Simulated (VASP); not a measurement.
# Energy levels at Γ in zinc-blende boron phosphide from an sp³ tight-binding model

## Problem

Boron phosphide in the zinc-blende structure is a semiconductor with an indirect gap. Strong optical absorption therefore depends on levels above the gap edge, and those at Γ are the easiest to reach by hand. There the crystal symmetry separates s from p orbitals, and every level follows from a two-by-two matrix.

Use one s and three p orbitals on each atom, with coupling between nearest neighbours only. Take the term values from the free atoms, P being the atom $a$ and B the atom $c$. Fix the s-s hopping by the free-electron limit, and scale the p-p coupling from diamond-structure carbon as $d^{-2}$.

| quantity | symbol | value | unit | origin |
| --- | --- | --- | --- | --- |
| bond length | $d$ | 1.965 | Å | from the cell |
| s level of P | $\varepsilon_s^a$ | −0.5124 | Ha | tabulated LDA level of the free atom (pymatgen's element data) |
| p level of P | $\varepsilon_p^a$ | −0.2061 | Ha | tabulated LDA level of the free atom (pymatgen's element data) |
| s level of B | $\varepsilon_s^c$ | −0.3447 | Ha | tabulated LDA level of the free atom (pymatgen's element data) |
| p level of B | $\varepsilon_p^c$ | −0.1366 | Ha | tabulated LDA level of the free atom (pymatgen's element data) |
| bond length of C | $d_0$ | 1.544 | Å | from the cell |
| separation of the threefold conduction and valence levels at Γ in C | $2E_{xx}^0$ | 5.590 | eV | computed [1] |

[1] Computed: VASP 6.6.1, plane waves and PAW, Kohn-Sham DFT, PBE.

Constants: $\hbar^2/2m_0$ = 3.81 eV Å²; $E_h$ = 27.211 eV.

1. Find the separation of the two s-like levels.
2. Find the separation of the two threefold p-like levels, and the share of P in the valence top.
3. Find the valence width at Γ and the order of the conduction levels. Compare the width with that of a free-electron gas of the same density.
4. Decide which part of the model limits the result.

## The s-like levels and the free-electron limit

At Γ all Bloch phases are equal, so an s orbital couples to its four neighbours with total strength $4V_{ss}$. The s matrix has the levels

$$E_\pm=\frac{\varepsilon_s^a+\varepsilon_s^c}{2}\pm\sqrt{\delta_s^2+(4V_{ss})^2},\qquad \delta_s=\frac{\varepsilon_s^c-\varepsilon_s^a}{2}.$$

For equal atoms they lie $8|V_{ss}|$ apart. In the empty lattice the antibonding s level belongs to the ⟨111⟩ plane waves, at $(\hbar^2/2m_0)\,3(2\pi/a)^2$ above the bottom. Equating the two, with $a=4d/\sqrt3$, gives

$$|V_{ss}|=\frac{9\pi^2}{64}\,\frac{\hbar^2}{m_0d^2}.$$

Since $\hbar^2/m_0$ is twice the tabulated constant,

$$4|V_{ss}|=4\times\frac{9\pi^2}{64}\times\frac{2\times3.81\ \text{eV Å}^2}{(1.965\ \text{Å})^2}=10.96\ \text{eV}.$$

The atomic levels give

$$\delta_s=\frac{(-0.3447+0.5124)\times27.211\ \text{eV}}{2}=2.282\ \text{eV},$$

$$\Gamma_{1c}-\Gamma_{1v}=2\sqrt{2.282^2+10.96^2}\ \text{eV}=22.39\ \text{eV}.$$

The hopping alone would give twice 10.96 eV, only about 0.5 eV less, so the difference between the atoms hardly matters here.

## The p-like levels and the polarity

Each p direction has a matrix of the same form, with coupling $E_{xx}=\tfrac43V_{pp\sigma}+\tfrac83V_{pp\pi}$. In carbon the two atoms are alike and the computed separation is $2E_{xx}^0$. The $d^{-2}$ law, which the matching supports for s-s hopping, is an assumption for p-p coupling:

$$E_{xx}=\frac{5.590\ \text{eV}}{2}\left(\frac{1.544}{1.965}\right)^2=1.726\ \text{eV}.$$

With

$$\delta_p=\frac{(-0.1366+0.2061)\times27.211\ \text{eV}}{2}=0.9456\ \text{eV},$$

the separation is

$$\Gamma_{15c}-\Gamma_{15v}=2\sqrt{0.9456^2+1.726^2}\ \text{eV}=3.936\ \text{eV}.$$

Without $\delta_p$ it would be $2E_{xx}$, about 3.5 eV. The polarity is

$$\alpha_p=\frac{0.9456}{3.936/2}=0.48.$$

The share of P in the valence top is the derivative of that level with respect to $\varepsilon_p^a$. This is $(1+\alpha_p)/2$, or about three quarters.

## Valence width and conduction levels

The width is the bonding p level less the bonding s level. The distance between the mean p and mean s levels is

$$\frac{(-0.2061-0.1366+0.5124+0.3447)\times27.211\ \text{eV}}{2}=6.999\ \text{eV},$$

and therefore

$$W=\left(6.999-\frac{3.936}{2}+\frac{22.39}{2}\right)\text{eV}=16.23\ \text{eV}.$$

The s-like conduction level lies above the valence top by

$$E_0=(22.39-16.23)\ \text{eV}=6.160\ \text{eV}.$$

The p-like conduction level is thus the lower of the two.

For free electrons, the cubic edge is $a=4\times1.965/\sqrt3=4.538$ Å and the primitive cell has the volume $a^3/4=23.36$ Å³. Eight electrons in it give

$$E_F=3.81\left(\frac{3\pi^2\times8}{23.36}\right)^{2/3}\text{eV}=17.85\ \text{eV}.$$

| step | symbol | value | unit |
| --- | --- | --- | --- |
| four times the s-s hopping | $4∣V_{ss}∣$ | 10.96 | eV |
| half the difference of the s levels | $\delta_s$ | 2.282 | eV |
| separation of the two s-like levels | $\Gamma_{1c} - \Gamma_{1v}$ | 22.39 | eV |
| p-p coupling | $E_{xx}$ | 1.726 | eV |
| half the difference of the p levels | $\delta_p$ | 0.9456 | eV |
| separation of the two p-like levels | $\Gamma_{15c} - \Gamma_{15v}$ | 3.936 | eV |
| valence width at Γ | $W$ | 16.23 | eV |
| s-like conduction level above the valence top | $E_0$ | 6.160 | eV |
| free-electron width for eight electrons a cell | $E_F$ | 17.85 | eV |
| polarity of the p-like valence top | $\alpha_p$ | 0.48 | – |

## Comparison with the Kohn-Sham bands

The reference is a plane-wave density-functional calculation with the PBE functional, not a measurement.

| quantity | model | reference value | unit | model less reference |
| --- | --- | --- | --- | --- |
| separation of the s-like levels, against the Kohn-Sham bands | 22.39 | 22.84 (a) | eV | −0.45 (−2.0 %) |
| separation of the p-like levels | 3.936 | 3.401 (a) | eV | +0.535 (+15.7 %) |
| valence width, tight binding | 16.23 | 15.46 (a) | eV | +0.77 (+5.0 %) |
| valence width, free electrons | 17.85 | 15.46 (a) | eV | +2.39 (+15.5 %) |
| s-like conduction level | 6.160 | 7.373 (a) | eV | −1.21 |

(a) Full calculation, as in [1].

The model gives the right order of levels. Its s-like separation is 2.0 % too small. This is a real success of the free-electron matching: in the empty lattice the valence top would lie as high as the antibonding s level, and the crystal potential pulls the two far apart while leaving the latter nearly in place.

The p-like separation is 0.535 eV too large. Dropping $\delta_p$ would remove nearly all of this excess. A coupling falling as $d^{-3}$ would also remove it, lowering the separation by about 0.6 eV. BP is known to be one of the least polar III–V compounds, which argues for the first cause: the free-atom levels exaggerate the difference between P and B, and with it the share of P in the valence top.

The free-electron width is 15.5 % too large. The likely reason is that a free-electron gas has no gap, whereas in the crystal the potential separates filled from empty states, by 3.401 eV at Γ, and pushes the highest occupied ones down.

## What limits the model

The width is 0.77 eV too large and $E_0$ is 1.21 eV too small. Both errors can be traced through the same sum. Half the error in the s-like separation contributes about −0.2 eV to each quantity. Half the error in the p-like separation contributes about −0.3 eV to $W$ and +0.3 eV to $E_0$. What remains is about +1.3 eV in $W$ and −1.3 eV in $E_0$, so the distance between the mean s and mean p levels is too large by that amount. This distance, taken unchanged from the free atoms, is what limits the result.

A shift of all levels on one atom, as charge transfer produces, cannot repair this, because it moves both means equally. Overlap between orbitals can. For two equal atoms with coupling strength $V$ and overlap $S$ between their Bloch sums, the levels measured from the atomic one are $-V/(1+S)$ and $+V/(1-S)$. Their mean is raised by $S$ times half their separation. For the s levels that half is about 11 eV, so an effective overlap of about a tenth would supply roughly 1 eV; this size is a conjecture. The p levels, much closer together, would rise far less. Excited d orbitals, which mix with p at Γ, act in the same direction by pushing the p levels down.

## The next calculation

The next step for the model is an sp³ calculation with overlap included. With the two separations kept as they are, it would reduce the valence width and raise $E_0$, moving both towards the reference.

For comparison with experiment, the reference itself needs a quasiparticle calculation, for example in the GW approximation. PBE places the conduction levels too low, so the p-like and the s-like conduction level would both move up from the valence top. Against the present estimates, the excess in the p-like separation would shrink and might change sign, and the shortfall in $E_0$ would grow.

Measured cost of this study's runs, whether or not they are used above (VASP, SCF and bands, PBE, 2 atoms), on shared hosts:

| formula | k-mesh | cutoff | hardware | wall time |
| --- | --- | --- | --- | --- |
| C | 7×7×7 | 520 eV | 4 MPI ranks of AMD EPYC 7R43 (Zen 3) | 12 s |
| BP | 6×6×6 | 340 eV | 8 MPI ranks of Intel Xeon Platinum 8488C (Sapphire Rapids) | 6.6 s |

[Starting structures of one or more of these runs were taken from the Crystallography Open Database.]
